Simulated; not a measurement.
# Optical spectrum of BaTiO3, level by level

Aim: to see which settings the spectrum of BaTiO3 depends on, and what each costs.

Calculated with an electronic-structure code; DFT, PBE, plane-wave PAW, default files, scalar-relativistic, independent-particle optical response without local fields.

### Step 1. The starting structure

It takes space group Pm-3m (No. 221, cubic). The conventional cell has a = 4.006 Å, b = 4.006 Å, c = 4.006 Å, α = 90.00°, β = 90.00°, γ = 90.00°. Nearest to Ba lie 12 O at 2.83 Å. Nearest to Ti lie 6 O at 2.00 Å. O has 2 Ti at 2.00 Å and 4 Ba at 2.83 Å nearest. Farther neighbours and most contacts between anions are not listed.

### Step 2. Spectrum

With the density converged, the vertical transitions are summed over the zone.

File input.yaml:

```yaml
crystal:
  lattice:
    - [4.006, 0.0, 0.0]
    - [0.0, 4.006, 0.0]
    - [0.0, 0.0, 4.006]
  atoms:
    - { symbol: Ba, position: [0.5, 0.5, 0.5] }
    - { symbol: Ti, position: [0.0, 0.0, 0.0] }
    - { symbol: O, position: [0.0, 0.0, 0.5] }
    - { symbol: O, position: [0.0, 0.5, 0.0] }
    - { symbol: O, position: [0.5, 0.0, 0.0] }
kpoints:
  mp_grid: { grid: [6, 6, 6] }
scf:
  occupations: { method: fixed }
hamiltonian:
  xc: pbe
  pseudopotentials: { kind: paw }
output:
  optics:
    e_range: [0, 22]
    de: 0.05
    sigma: 0.15
    nscf_kmesh: { grid: [8, 8, 8] }
    bands: { spectra_wanted_up_to: 22 }
```

The run is started by

```
dft run input.yaml --threads 4 --pin off --max-ram 8192MiB --backend cpu --events-out ev --progress --plain --runs-dir out
```

Numbers of over 12 decimals in the logs are rounded to 6 here.

Output:

```text
[...]
Crystal: 5 atoms, lattice volume = 64.288 Å³
Basis set: ecut = 420 eV, 1237 PW (Γ)
Bands: 25, of which v1, the nominal top of the filled ones, is band 20 counted from 1 (19 counted from 0)
[...]
Space group: Pm-3m (ITA 221), of the structure as read, at distance tolerance 4.0e-5 Å
k-points: 20 of 216
[...]
preconditioner: auto → Resta (q_TF=auto, 2.521 Å⁻¹)  ε∞=5.9  [insulator: Δε(μ)=1.791 eV  Ē_g=11.812 eV  n_scr=18 (ndim 8)  ℏωp=26.2 eV  f_vac=0.000  ε∞_Penn≈5.9]
[...]
SCF 1 converged in 9 iterations: F = -10159.562211 eV  dr2 = 1.75e-12
[...]
SCF converged after 9 iterations
Free energy (F): -10159.562211 eV
[...]
Fermi energy:    10.266221 eV
[...]
(head of the table of spectra)
# eps_inf(xx yy zz) = 6.836879 6.836879 6.836879
# eps_inf_bands = all
# eps_inf_summed_bands(xx yy zz) = 6.769670 6.769670 6.769670
# eps_inf_completed(xx yy zz) = 6.836879 6.836879 6.836879
# k_sum = mesh_cells
# eps2_relative_error = 0.0017
# eps_inf_relative_error = 0.0038
# f_sum_n_eff(xx yy zz) = 27.181619 27.181619 27.181619 of n_electrons = 40.000000
# f_sum_n_eff_momentum_only(xx yy zz) = 23.648458 23.648458 23.648458
# n_bands = 60
# n_bands_set_by = photon_energy
# valid_up_to_ev = 29.794088
# evaluated_top_ev = 90.550000
# all_electron_strengths = true
# band_completion = completed
# lanczos_steps = 7
# wanted_up_to_ev = 22.000000
# change_inside_cells = 0.0006 (estimated)
```

Run time: 9.3 s. Hardware: 4 threads of Intel Xeon Platinum 8488C (Sapphire Rapids), shared host; peak memory 1.1 GiB.

Numbers from this step:

```
electronic dielectric constant ε∞, mean over x, y and z (by symmetry where fewer were run)                                                          : 6.837
absorption onset, first axis (α over 10⁴ cm⁻¹, or the direct gap if that lies higher)                                                               : 1.919 eV
main peak of Im epsilon, first axis                                                                                                                 : 4.146 eV
photocurrent from vertical transitions in a film 500 nm thick on a perfect mirror (two passes), AM1.5G, no front reflection, all carriers collected : 15.89 mA/cm²
least direct gap on the mesh                                                                                                                        : 1.913 eV
bands summed                                                                                                                                        : 60
spectra valid up to                                                                                                                                 : 29.79 eV
program's estimate of the k-sum error in Im epsilon                                                                                                 : 0.17 %
electrons in the f-sum                                                                                                                              : 27.18
```

Im ε, any direction against photon energy; read off at these points:

photon energy (eV), Im ε, any direction and a bar:
```
      1.0       0.00 
      2.0       0.57 ##
      3.0       4.10 #############
      4.0       9.35 #############################
      4.2       9.65 ##############################
      5.0       3.59 ###########
      6.0       2.56 ########
      7.0       4.55 ##############
      8.0       3.86 ############
      8.8       5.29 ################
      9.0       4.88 ###############
     10.0       4.69 ###############
     11.0       3.47 ###########
     12.0       2.65 ########
     13.0       1.16 ####
     14.0       0.78 ##
     15.0       0.49 ##
     16.0       1.17 ####
     17.0       2.07 ######
     18.0       4.19 #############
     19.0       4.94 ###############
     20.0       2.19 #######
     21.0       2.06 ######
     22.0       1.33 ####
```

The most distinct maxima of the Im ε, any direction lie at 4.15, 8.80 and 19.00 eV, the highest at 4.15 eV. 

### Step 3. Sum at the mesh points, 8×8×8

How good is the plain sum over mesh points?

input.yaml: that of step 2 with these lines changed.

```diff
@@ -24,2 +24,3 @@
     nscf_kmesh: { grid: [8, 8, 8] }
+    kdotp_interpolation: "off"
     bands: { spectra_wanted_up_to: 22 }
```

Output:

```text
[...]
Crystal: 5 atoms, lattice volume = 64.288 Å³
Basis set: ecut = 420 eV, 1237 PW (Γ)
Bands: 25, of which v1, the nominal top of the filled ones, is band 20 counted from 1 (19 counted from 0)
[...]
k-points: 20 of 216
[...]
SCF 1 converged in 9 iterations: F = -10159.562211 eV  dr2 = 1.75e-12
[...]
SCF converged after 9 iterations
Free energy (F): -10159.562211 eV
[...]
Fermi energy:    10.266221 eV
[...]
(head of the table of spectra)
# eps_inf(xx yy zz) = 6.842497 6.842497 6.842497
# eps_inf_bands = all
# eps_inf_summed_bands(xx yy zz) = 6.775288 6.775288 6.775288
# eps_inf_completed(xx yy zz) = 6.842497 6.842497 6.842497
# k_sum = mesh_points (output.optics.kdotp_interpolation: off)
# eps_inf_relative_error = 0.0104
# f_sum_n_eff(xx yy zz) = 27.174594 27.174594 27.174594 of n_electrons = 40.000000
# f_sum_n_eff_momentum_only(xx yy zz) = 23.643777 23.643777 23.643777
# n_bands = 60
# n_bands_set_by = photon_energy
# valid_up_to_ev = 29.813666
# evaluated_top_ev = 90.500000
# all_electron_strengths = true
# band_completion = completed
# lanczos_steps = 7
# wanted_up_to_ev = 22.000000
```

Elapsed: 4.4 s, on 4 threads; peak memory 0.59 GiB.

Numbers from this step:

- electronic dielectric constant ε∞, mean over x, y and z (by symmetry where fewer were run): 6.842
- spectra valid up to: 29.81 eV
- electrons in the f-sum: 27.17

The sum runs over mesh points 0.20 Å⁻¹ apart with no interpolation, so peaks are partly noise of the mesh and static values carry its error.

The Im ε has structure finer than the step of the table below, so its rows give means over 1 eV, whole bins alone (the curve runs from 0 to 22 eV). Peaks (eV: height): base run 4.2: 9.68, 8.8: 5.29, 19.0: 4.94; sum at the mesh points, 8×8×8 3.4: 7.33, 4.0: 10.2, 6.8: 5.36, 9.1: 5.61, 9.8: 4.93, 10.4: 5.40, 18.4: 4.99.

The runs together. Table of Im ε by photon energy; means over each step:

```csv
photon energy (eV),base run,"sum at the mesh points, 8×8×8"
1,0,0
2,0.802,0.766
3,4.36,4.59
4,8.20,8.09
5,3.84,3.76
6,2.92,2.84
7,4.23,4.42
8,4.04,3.94
9,4.79,4.78
10,4.45,4.48
11,3.31,3.27
12,2.43,2.45
13,1.13,1.11
14,0.749,0.773
15,0.637,0.614
16,1.28,1.31
17,2.00,1.99
18,4.06,4.08
19,4.36,4.22
20,2.20,2.35
21,1.98,1.94
```

ε∞ stays at 6.84 and the least direct gap stays at 1.91 eV, in 47 % of the base run's time.

### Step 4. Norm-conserving files

Against step 2, at the same geometry, the potentials and the cutoff change.

Another family of potentials for the same physics.

This step: DFT, PBE, plane waves, norm-conserving files, scalar-relativistic, independent-particle optical response without local fields.

input.yaml: that of step 3 with these lines changed.

```diff
@@ -17,3 +17,3 @@
   xc: pbe
-  pseudopotentials: { kind: paw }
+  pseudopotentials: { kind: nc }
 output:
@@ -24,3 +24,2 @@
     nscf_kmesh: { grid: [8, 8, 8] }
-    kdotp_interpolation: "off"
     bands: { spectra_wanted_up_to: 22 }
```

The cutoff isn't typed and follows the default for these files.

Output:

```text
[...]
Crystal: 5 atoms, lattice volume = 64.288 Å³
Basis set: ecut = 1240 eV, 6403 PW (Γ)
Bands: 25, of which v1, the nominal top of the filled ones, is band 20 counted from 1 (19 counted from 0)
[...]
k-points: 20 of 216
[...]
SCF 1 converged in 9 iterations: F = -3780.650705 eV  dr2 = 6.99e-9
[...]
SCF converged after 9 iterations
Free energy (F): -3780.650705 eV
[...]
Fermi energy:    10.298127 eV
[...]
(head of the table of spectra)
# eps_inf(xx yy zz) = 6.841648 6.841648 6.841648
# eps_inf_bands = all
# eps_inf_summed_bands(xx yy zz) = 6.779200 6.779200 6.779200
# eps_inf_completed(xx yy zz) = 6.841648 6.841648 6.841648
# k_sum = mesh_cells
# eps2_relative_error = 0.0018
# eps_inf_relative_error = 0.0039
# f_sum_n_eff(xx yy zz) = 27.794326 27.794326 27.794326 of n_electrons = 40.000000
# f_sum_n_eff_momentum_only(xx yy zz) = 33.669299 33.669299 33.669299
# n_bands = 61
# n_bands_set_by = photon_energy
# valid_up_to_ev = 30.912361
# evaluated_top_ev = 91.150000
# band_completion = completed
# lanczos_steps = 12
# wanted_up_to_ev = 22.000000
# change_inside_cells = 0.0005 (estimated)
```

The job ended after 22 s (4 threads; peak memory 1.5 GiB).

Numbers from this step:

| Property | Result |
| --- | --- |
| absorption onset, first axis (α over 10⁴ cm⁻¹, or the direct gap if that lies higher) | 1.923 eV |
| main peak of Im epsilon, first axis | 4.150 eV |
| photocurrent from vertical transitions in a film 500 nm thick on a perfect mirror (two passes), AM1.5G, no front reflection, all carriers collected | 15.81 mA/cm² |
| least direct gap on the mesh | 1.916 eV |
| bands summed | 61 |
| spectra valid up to | 30.91 eV |
| program's estimate of the k-sum error in Im epsilon | 0.18 % |
| electrons in the f-sum | 27.79 |

The runs together. Im ε against photon energy; read off at these points:

```
photon energy (eV)  base run  norm-conserving files
               1.0         0                      0
               2.0     0.575                  0.560
               3.0      4.10                   4.11
               4.0      9.35                   9.27
               4.2      9.65                   9.60
               5.0      3.59                   3.61
               6.0      2.56                   2.55
               7.0      4.55                   4.57
               8.0      3.86                   3.85
               8.8      5.29                   5.28
               9.0      4.88                   4.90
              10.0      4.69                   4.71
              11.0      3.47                   3.48
              12.0      2.65                   2.63
              13.0      1.16                   1.14
              14.0     0.783                  0.755
              15.0     0.486                  0.467
              16.0      1.17                   1.19
              17.0      2.07                   2.12
              18.0      4.19                   4.28
              19.0      4.94                   5.11
              20.0      2.19                   2.19
              21.0      2.06                   2.11
              22.0      1.33                   1.33
```

ε∞ stays at 6.84, the least direct gap hardly moves (1.913 to 1.916 eV), the onset stays at 1.92 eV and the main peak stays at 4.15 eV, at 2.3 times the base run's time.

### Step 5. All-electron LAPW

The same functional with all electrons and no frozen core.

This step: DFT, PBE, all-electron LAPW, scalar-relativistic, independent-particle optical response without local fields.

input.yaml: that of step 4 with these lines changed.

```diff
@@ -17,3 +17,3 @@
   xc: pbe
-  pseudopotentials: { kind: nc }
+  pseudopotentials: { kind: all_electron, lapw: {} }
 output:
```

Output:

```text
[...]
Crystal: 5 atoms, lattice volume = 64.288 Å³
Basis set: ecut = 447.500040 eV, 1357 PW (Γ), exchange–correlation at level 2
Bands: 44, of which v1, the nominal top of the filled ones, is band 36 counted from 1 (35 counted from 0)
[...]
k-points: 20 of 216
[...]
SCF 1 converged in 14 iterations: F = -250758.803735 eV  dr2 = 2.07e-13
[...]
SCF converged after 14 iterations
Free energy (F): -250758.803735 eV
[...]
Fermi energy:    12.213915 eV
[...]
(head of the table of spectra)
# eps_inf(xx yy zz) = 6.823337 6.823337 6.823337
# eps_inf_bands = summed_not_served
# eps_inf_summed_bands(xx yy zz) = 6.823337 6.823337 6.823337
# eps_inf_relative_error = 0.0103
# f_sum_n_eff(xx yy zz) = 39.718505 39.718505 39.718505 of n_electrons = 72.000000
# n_bands = 82
# n_bands_set_by = photon_energy
# valid_up_to_ev = 32.873371
# loss_band_truncation_warned_of = loss_summed_bands_xx loss_summed_bands_yy loss_summed_bands_zz
# evaluated_top_ev = 475.900000
```

Elapsed: 19 s, on 4 threads; peak memory 0.94 GiB; 73 s of CPU time.

Numbers from this step:

```
electronic dielectric constant ε∞, mean over x, y and z (by symmetry where fewer were run) : 6.823
least direct gap on the mesh                                                               : 1.909 eV
bands summed                                                                               : 82
spectra valid up to                                                                        : 32.87 eV
electrons in the f-sum                                                                     : 39.72
```

The sum runs over mesh points 0.20 Å⁻¹ apart with no interpolation, so peaks are partly noise of the mesh and static values carry its error.

The Im ε has structure finer than the step of the table below, so its rows give means over 1 eV, whole bins alone (the curve runs from 0 to 22 eV). Peaks (eV: height): base run 4.2: 9.68, 8.8: 5.29, 19.0: 4.94; all-electron LAPW 3.3: 7.33, 4.0: 10.2, 6.8: 5.36, 9.1: 5.61, 9.8: 4.93, 10.4: 5.40, 18.4: 5.01.

The runs together. Table of Im ε by photon energy; means over each step:

```csv
photon energy (eV),base run,all-electron LAPW
1,0,0
2,0.802,0.779
3,4.36,4.61
4,8.20,8.10
5,3.84,3.75
6,2.92,2.84
7,4.23,4.43
8,4.04,3.95
9,4.79,4.78
10,4.45,4.48
11,3.31,3.27
12,2.43,2.45
13,1.13,1.11
14,0.749,0.770
15,0.637,0.616
16,1.28,1.30
17,2.00,1.99
18,4.06,4.08
19,4.36,4.23
20,2.20,2.35
21,1.98,1.94
```

ε∞ hardly moves (6.837 to 6.823) and the least direct gap stays at 1.91 eV, at 2.1 times the base run's time. This run lacks the estimate for the higher bands; the summed bands alone gave 6.77 in the other. Part of this change is the error of a sum at mesh points without interpolation, not the method.

### Step 6. The ladder

Times are for 4 threads of Intel Xeon Platinum 8488C (Sapphire Rapids), shared host. Results by setting:

```csv
no.,run,"electronic dielectric constant ε∞, mean over x, y and z (by symmetry where fewer were run)",least direct gap on the mesh (eV),time,memory (GiB)
1,spectrum,6.837,1.913,9.3 s,1.1
2,"sum at the mesh points, 8×8×8 (k not converged)",6.842,1.913,4.4 s,0.59
3,norm-conserving files,6.842,1.916,22 s,1.5
4,all-electron LAPW (k not converged),6.823,1.909,19 s,0.94
```

### Step 7. What came out

```
electronic dielectric constant ε∞, mean over x, y and z (by symmetry where fewer were run) (independent particles)                                  : 6.84
absorption onset, first axis (α over 10⁴ cm⁻¹, or the direct gap if that lies higher)                                                               : 1.92 eV
main peak of Im epsilon, first axis                                                                                                                 : 4.15 eV
photocurrent from vertical transitions in a film 500 nm thick on a perfect mirror (two passes), AM1.5G, no front reflection, all carriers collected : 15.9 mA/cm²
```

ε∞ changes by under 1 % in “all-electron LAPW, against the summed bands alone”, “sum at the mesh points, 8×8×8” and “norm-conserving files”. Absorption passes 10⁴ cm⁻¹ from the direct gap on, 1.91 eV, inside the visible range. Excitons and phonon-assisted transitions are missing, and so are local fields; PBE gaps are as a rule too small, which pulls the onset down and ε∞ up. In the base run ε includes the program's bounded estimate of what the bands above those summed add. Spin-orbit coupling is left out although heavy atoms are present.

[Logs are printed without paths, hosts, clocks, repeated set-up lines and the standing remarks that a program may print on its own settings, such as how far it seeks lower states.]

[Hosts, paths, dates, database ids (printed as entryN), source tags and the programs' standing remarks are cut or masked in the printed files.]
